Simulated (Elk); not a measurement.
**ZnS: what the settings do to the optical spectrum**

Aim: to see which settings the spectrum of ZnS depends on, and what each costs. The cell comes from an older database entry, whose edges can differ from later determinations, mostly by under a per cent.

Program: Elk 11.2.3 (patched build). Level of theory: DFT, PBE, all-electron APW+lo, Dirac cores, scalar-relativistic bands, independent-particle optical response without local fields. Results are calculated unless marked as measured.

This is a report of a sequence of runs, with most program output left out.

The database entry behind the starting cell differs from later determinations by our own check (about 0.1 % short), so it need not match the best structure at ambient conditions.

**1. Starting point**

Symmetry: F-43m, No. 216, cubic system. Conventional cell: a = 5.404 Å, b = 5.404 Å, c = 5.404 Å, α = 90.00°, β = 90.00°, γ = 90.00°. Zn has 4 S at 2.34 Å nearest. Nearest to S lie 4 Zn at 2.34 Å. Farther neighbours and most contacts between anions are not listed.

**2. Ground state**

First the ground state: is it a metal or has it a gap?

This step: DFT, PBE, all-electron APW+lo, Dirac cores, scalar-relativistic bands, ground state (Elk 11.2.3 (patched build)).

elk.in reads:

```
tasks
  0
  120

xctype
  20

nempty
  12

lorbcnd
  .true.

rgkmax
  7.0

swidth
  0.0018375

maxscl
  100

epsengy
  1e-05

sppath
  './'

avec
  0.000000000000 5.106039988739 5.106039988739
  5.106039988739 0.000000000000 5.106039988739
  5.106039988739 5.106039988739 0.000000000000

atoms
  2
  'Zn.in'
  1
  0.750000000000 0.750000000000 0.750000000000   0.000 0.000 0.000
  'S.in'
  1
  0.000000000000 0.000000000000 0.000000000000   0.000 0.000 0.000

ngridk
  11 11 11
```

Command:

```bash
OMP_NUM_THREADS=4 elk
```

Elapsed: 15 s, on 4 threads of Intel Xeon Platinum 8488C (Sapphire Rapids), shared host; peak memory 0.12 GiB.

This step gave:

* total energy: -2195 Ha
* Fermi energy: 4.335 eV
* DOS at the Fermi level: 2.01e-9 states/eV/cell
* gap on the k-mesh: 2.104 eV
* direct gap on the mesh: 2.104 eV

There is a gap, 2.10 eV on this mesh (points off the mesh can give less), so no carriers' term is needed.

**3. Independent particles**

The spectrum is a sum over vertical transitions between filled and empty bands at the fixed density, so many empty bands are needed.

This step: DFT, PBE, all-electron APW+lo, Dirac cores, scalar-relativistic bands, independent-particle optical response without local fields (Elk 11.2.3 (patched build)).

Changes to elk.in since step 2:

```diff
@@ -1,4 +1,6 @@
 tasks
-  0
-  120
+  121
+
+optcomp
+  1 1
 
@@ -17,9 +19,7 @@
 swidth
-  0.0018375
+  0.0055124
 
-maxscl
-  100
-
-epsengy
-  1e-05
+wplot
+  400 100 0
+  0.0 0.51449
```

Command:

```bash
OMP_NUM_THREADS=4 elk
```

It took 1.6 s on 4 threads; peak memory 0.04 GiB.

Read-outs, printed or worked out from the files:

```
electronic dielectric constant ε∞, mean over x, y and z (by symmetry where fewer were run) : 6.166
main peak of Im epsilon, first axis                                                        : 5.940 eV
```

Values under the direct gap are tails of Lorentzian lines. The Im ε, E ∥ x by photon energy; read off at these points:

| photon energy (eV) | Im ε, E ∥ x |
| --- | --- |
| 0.000 | 0 |
| 0.250 | 0.0135 |
| 0.500 | 0.0278 |
| 0.750 | 0.0436 |
| 1.000 | 0.0622 |
| 1.250 | 0.0862 |
| 1.500 | 0.122 |
| 1.750 | 0.193 |
| 2.000 | 0.455 |
| 2.250 | 0.498 |
| 2.500 | 0.697 |
| 2.750 | 1.56 |
| 3.000 | 1.24 |
| 3.250 | 1.62 |
| 3.500 | 1.96 |
| 3.750 | 2.48 |
| 4.000 | 4.66 |
| 4.250 | 3.87 |
| 4.500 | 5.68 |
| 4.690 | 6.83 |
| 4.750 | 6.60 |
| 5.000 | 5.17 |
| 5.250 | 5.40 |
| 5.500 | 8.24 |
| 5.750 | 10.3 |
| 5.950 | 13.0 |
| 6.000 | 12.5 |
| 6.250 | 11.7 |
| 6.500 | 11.5 |
| 6.750 | 7.47 |
| 7.000 | 6.02 |
| 7.250 | 6.50 |
| 7.500 | 8.77 |
| 7.750 | 7.54 |
| 8.000 | 7.80 |
| 8.250 | 5.61 |
| 8.500 | 4.96 |
| 8.750 | 4.72 |
| 9.000 | 3.38 |
| 9.250 | 3.34 |
| 9.500 | 3.16 |
| 9.750 | 2.57 |
| 10.000 | 2.50 |
| 10.250 | 2.42 |
| 10.500 | 2.80 |
| 10.750 | 2.40 |
| 11.000 | 1.92 |
| 11.250 | 1.76 |
| 11.500 | 1.62 |
| 11.750 | 1.45 |
| 12.000 | 1.55 |
| 12.250 | 1.64 |
| 12.500 | 1.34 |
| 12.750 | 1.12 |
| 13.000 | 1.15 |
| 13.250 | 1.06 |
| 13.500 | 0.983 |
| 13.750 | 0.834 |

The most distinct maxima of the Im ε, E ∥ x lie at 4.69, 5.95 and 7.52 eV, the highest at 5.95 eV. 

**4. RPA with local fields with scissors of 1.5 eV**

The induced potential is part of this response.

This step: DFT, PBE, all-electron APW+lo, Dirac cores, scalar-relativistic bands, RPA, optical limit (Elk 11.2.3 (patched build)).

Changes to elk.in since step 3:

```diff
@@ -1,3 +1,9 @@
 tasks
-  121
+  320
+
+fxctype
+  1
+
+gmaxrf
+  2.0
 
@@ -25,2 +31,5 @@
 
+scissor
+  0.055124
+
 sppath
```

Command:

```bash
OMP_NUM_THREADS=4 elk
```

It took 1.8 min on 4 threads; peak memory 0.06 GiB.

Read-outs, printed or worked out from the files:

* electronic dielectric constant ε∞, mean over x, y and z (by symmetry where fewer were run): 4.687
* main peak of Im epsilon, first axis: 7.454 eV

The runs together. Table of Im ε by photon energy; read off at these points:

| photon energy (eV) | base run | RPA with local fields with scissors of 1.5 eV |
| --- | --- | --- |
| 0.000 | 0 | - |
| 0.250 | 0.0135 | 0.00520 |
| 0.500 | 0.0278 | 0.0105 |
| 0.750 | 0.0436 | 0.0161 |
| 1.000 | 0.0622 | 0.0219 |
| 1.250 | 0.0862 | 0.0284 |
| 1.500 | 0.122 | 0.0355 |
| 1.750 | 0.193 | 0.0436 |
| 2.000 | 0.455 | 0.0532 |
| 2.250 | 0.498 | 0.0649 |
| 2.500 | 0.697 | 0.0799 |
| 2.750 | 1.56 | 0.101 |
| 3.000 | 1.24 | 0.134 |
| 3.250 | 1.62 | 0.204 |
| 3.500 | 1.96 | 0.471 |
| 3.750 | 2.48 | 0.511 |
| 4.000 | 4.66 | 0.707 |
| 4.250 | 3.87 | 1.60 |
| 4.500 | 5.68 | 1.25 |
| 4.690 | 6.83 | 1.47 |
| 4.750 | 6.60 | 1.63 |
| 5.000 | 5.17 | 1.95 |
| 5.250 | 5.40 | 2.42 |
| 5.500 | 8.24 | 4.54 |
| 5.750 | 10.3 | 3.70 |
| 5.950 | 13.0 | 4.78 |
| 6.000 | 12.5 | 5.32 |
| 6.250 | 11.7 | 6.32 |
| 6.500 | 11.5 | 4.89 |
| 6.750 | 7.47 | 4.77 |
| 7.000 | 6.02 | 6.83 |
| 7.250 | 6.50 | 7.95 |
| 7.455 | 8.61 | 10.1 |
| 7.500 | 8.77 | 9.86 |
| 7.750 | 7.54 | 9.14 |
| 8.000 | 7.80 | 9.51 |
| 8.250 | 5.61 | 6.31 |
| 8.500 | 4.96 | 4.57 |
| 8.750 | 4.72 | 4.30 |
| 9.000 | 3.38 | 5.60 |
| 9.250 | 3.34 | 5.45 |
| 9.500 | 3.16 | 6.39 |
| 9.750 | 2.57 | 4.98 |
| 10.000 | 2.50 | 4.64 |
| 10.250 | 2.42 | 4.42 |
| 10.500 | 2.80 | 3.51 |
| 10.750 | 2.40 | 3.32 |
| 11.000 | 1.92 | 3.43 |
| 11.250 | 1.76 | 2.67 |
| 11.500 | 1.62 | 2.48 |
| 11.750 | 1.45 | 2.24 |
| 12.000 | 1.55 | 2.47 |
| 12.250 | 1.64 | 2.50 |
| 12.500 | 1.34 | 2.15 |
| 12.750 | 1.12 | 2.02 |
| 13.000 | 1.15 | 1.76 |
| 13.250 | 1.06 | 1.61 |
| 13.500 | 0.983 | 1.56 |
| 13.750 | 0.834 | 1.69 |

ε∞ goes from 6.17 to 4.69 and the main peak goes from 5.94 to 7.45 eV, at 7.2 times the base run's time with the bands' step included (this step alone took 1.8 min, against 1.6 s). Kernel and scissors change together here, so their effects are mixed.

**5. RPA with local fields with scissors of 2 eV**

Changes to elk.in since step 4:

```diff
@@ -32,3 +32,3 @@
 scissor
-  0.055124
+  0.073499
```

Command:

```bash
OMP_NUM_THREADS=4 elk
```

Elapsed: 1.8 min, on 4 threads; peak memory 0.06 GiB.

Numbers from this step:

| Quantity | Value |
| --- | --- |
| electronic dielectric constant ε∞, mean over x, y and z (by symmetry where fewer were run) | 4.470 |
| main peak of Im epsilon, first axis | 7.953 eV |

The runs together. Table of Im ε by photon energy; read off at these points:

| photon energy (eV) | base run | RPA with local fields with scissors of 2 eV |
| --- | --- | --- |
| 0.00 | 0 | - |
| 0.50 | 0.0278 | 0.00838 |
| 1.00 | 0.0622 | 0.0173 |
| 1.50 | 0.122 | 0.0276 |
| 2.00 | 0.455 | 0.0402 |
| 2.50 | 0.697 | 0.0572 |
| 3.00 | 1.24 | 0.0834 |
| 3.50 | 1.96 | 0.137 |
| 4.00 | 4.66 | 0.474 |
| 4.50 | 5.68 | 0.710 |
| 4.69 | 6.83 | 1.59 |
| 5.00 | 5.17 | 1.25 |
| 5.50 | 8.24 | 1.95 |
| 6.00 | 12.5 | 4.53 |
| 6.50 | 11.5 | 5.32 |
| 7.00 | 6.02 | 4.89 |
| 7.50 | 8.77 | 6.83 |
| 8.00 | 7.80 | 9.86 |
| 8.50 | 4.96 | 9.53 |
| 9.00 | 3.38 | 4.58 |
| 9.50 | 3.16 | 5.60 |
| 10.00 | 2.50 | 6.41 |
| 10.50 | 2.80 | 4.66 |
| 11.00 | 1.92 | 3.54 |
| 11.50 | 1.62 | 3.44 |
| 12.00 | 1.55 | 2.49 |
| 12.50 | 1.34 | 2.48 |
| 13.00 | 1.15 | 2.16 |
| 13.50 | 0.983 | 1.77 |

ε∞ goes from 6.17 to 4.47 and the main peak goes from 5.94 to 7.95 eV, at 7.4 times the base run's time with the bands' step included (this step alone took 1.8 min, against 1.6 s). Kernel and scissors change together here, so their effects are mixed.

**6. RPA with local fields with scissors of 3 eV**

Local fields let the induced charge screen the field inside the cell, which as a rule lowers ε, most along directions where the density is uneven.

Changes to elk.in since step 5:

```diff
@@ -32,3 +32,3 @@
 scissor
-  0.073499
+  0.110248
```

Command:

```bash
OMP_NUM_THREADS=4 elk
```

Wall time 2 min (4 threads); peak memory 0.06 GiB.

This step gave:

* electronic dielectric constant ε∞, mean over x, y and z (by symmetry where fewer were run): 4.111
* main peak of Im epsilon, first axis: 8.954 eV

The runs together. Im ε against photon energy; read off at these points:

| photon energy (eV) | base run | RPA with local fields with scissors of 3 eV |
| --- | --- | --- |
| 0.000 | 0 | - |
| 0.250 | 0.0135 | 0.00280 |
| 0.500 | 0.0278 | 0.00564 |
| 0.750 | 0.0436 | 0.00854 |
| 1.000 | 0.0622 | 0.0115 |
| 1.250 | 0.0862 | 0.0147 |
| 1.500 | 0.122 | 0.0180 |
| 1.750 | 0.193 | 0.0216 |
| 2.000 | 0.455 | 0.0255 |
| 2.250 | 0.498 | 0.0298 |
| 2.500 | 0.697 | 0.0346 |
| 2.750 | 1.56 | 0.0400 |
| 3.000 | 1.24 | 0.0463 |
| 3.250 | 1.62 | 0.0537 |
| 3.500 | 1.96 | 0.0625 |
| 3.750 | 2.48 | 0.0736 |
| 4.000 | 4.66 | 0.0880 |
| 4.250 | 3.87 | 0.108 |
| 4.500 | 5.68 | 0.141 |
| 4.690 | 6.83 | 0.186 |
| 4.750 | 6.60 | 0.210 |
| 5.000 | 5.17 | 0.478 |
| 5.250 | 5.40 | 0.516 |
| 5.500 | 8.24 | 0.711 |
| 5.750 | 10.3 | 1.61 |
| 5.950 | 13.0 | 1.17 |
| 6.000 | 12.5 | 1.26 |
| 6.250 | 11.7 | 1.64 |
| 6.500 | 11.5 | 1.96 |
| 6.750 | 7.47 | 2.43 |
| 7.000 | 6.02 | 4.55 |
| 7.250 | 6.50 | 3.71 |
| 7.500 | 8.77 | 5.33 |
| 7.750 | 7.54 | 6.33 |
| 8.000 | 7.80 | 4.90 |
| 8.250 | 5.61 | 4.78 |
| 8.500 | 4.96 | 6.84 |
| 8.750 | 4.72 | 7.95 |
| 8.960 | 3.51 | 10.1 |
| 9.000 | 3.38 | 9.88 |
| 9.250 | 3.34 | 9.16 |
| 9.500 | 3.16 | 9.54 |
| 9.750 | 2.57 | 6.33 |
| 10.000 | 2.50 | 4.59 |
| 10.250 | 2.42 | 4.32 |
| 10.500 | 2.80 | 5.62 |
| 10.750 | 2.40 | 5.47 |
| 11.000 | 1.92 | 6.43 |
| 11.250 | 1.76 | 5.01 |
| 11.500 | 1.62 | 4.68 |
| 11.750 | 1.45 | 4.46 |
| 12.000 | 1.55 | 3.56 |
| 12.250 | 1.64 | 3.35 |
| 12.500 | 1.34 | 3.47 |
| 12.750 | 1.12 | 2.71 |
| 13.000 | 1.15 | 2.50 |
| 13.250 | 1.06 | 2.26 |
| 13.500 | 0.983 | 2.50 |
| 13.750 | 0.834 | 2.53 |

ε∞ goes from 6.17 to 4.11 and the main peak goes from 5.94 to 8.95 eV, at 8.0 times the base run's time with the bands' step included (this step alone took 2 min, against 1.6 s). Kernel and scissors change together here, so their effects are mixed.

**7. Cost and result**

Times include the step that made the bands; memory is that of the last step alone.

Times are for 4 threads of Intel Xeon Platinum 8488C (Sapphire Rapids), shared host. The runs compared:

| no. | run | electronic dielectric constant ε∞, mean over x, y and z (by symmetry where fewer were run) | main peak of Im epsilon, first axis (eV) | time | memory (GiB) |
| --- | --- | --- | --- | --- | --- |
| 1 | independent particles | 6.166 | 5.940 | 17 s | 0.04 |
| 2 | RPA with local fields with scissors of 1.5 eV | 4.687 | 7.454 | 2 min | 0.06 |
| 3 | RPA with local fields with scissors of 2 eV | 4.470 | 7.953 | 2.1 min | 0.06 |
| 4 | RPA with local fields with scissors of 3 eV | 4.111 | 8.954 | 2.3 min | 0.06 |

**8. What came out**

```json
{"electronic dielectric constant ε∞, mean over x, y and z (by symmetry where fewer were run) (independent particles)": "6.17", "main peak of Im epsilon, first axis": "5.94 eV"}
```

What this shows: ε∞ moves most in “RPA with local fields with scissors of 3 eV” (-33 %), “RPA with local fields with scissors of 2 eV” (-27 %) and “RPA with local fields with scissors of 1.5 eV” (-24 %). On the mesh the gap is 2.10 eV and the least direct gap 2.10 eV. Across the runs of step 7 the electronic dielectric constant ε∞, mean over x, y and z (by symmetry where fewer were run) runs from 4.11 (RPA with local fields with scissors of 3 eV) to 6.17 (independent particles), while the wall time spans a factor of 8.0. In the base spectrum excitons and phonon-assisted transitions are missing, and so are local fields; PBE gaps are as a rule too small, which pulls the onset down and ε∞ up. The sum runs over mesh points, so small or evenly spaced maxima can still be ripples of the mesh.

[Machine, clock and banner lines and Python warnings are left out of the logs.]

[Logs are printed without paths, hosts, clocks, repeated set-up lines and the standing remarks that a program may print on its own settings, such as how far it seeks lower states.]

[Hosts, paths, dates, database ids (printed as entryN), source tags and the programs' standing remarks are cut or masked in the printed files.]
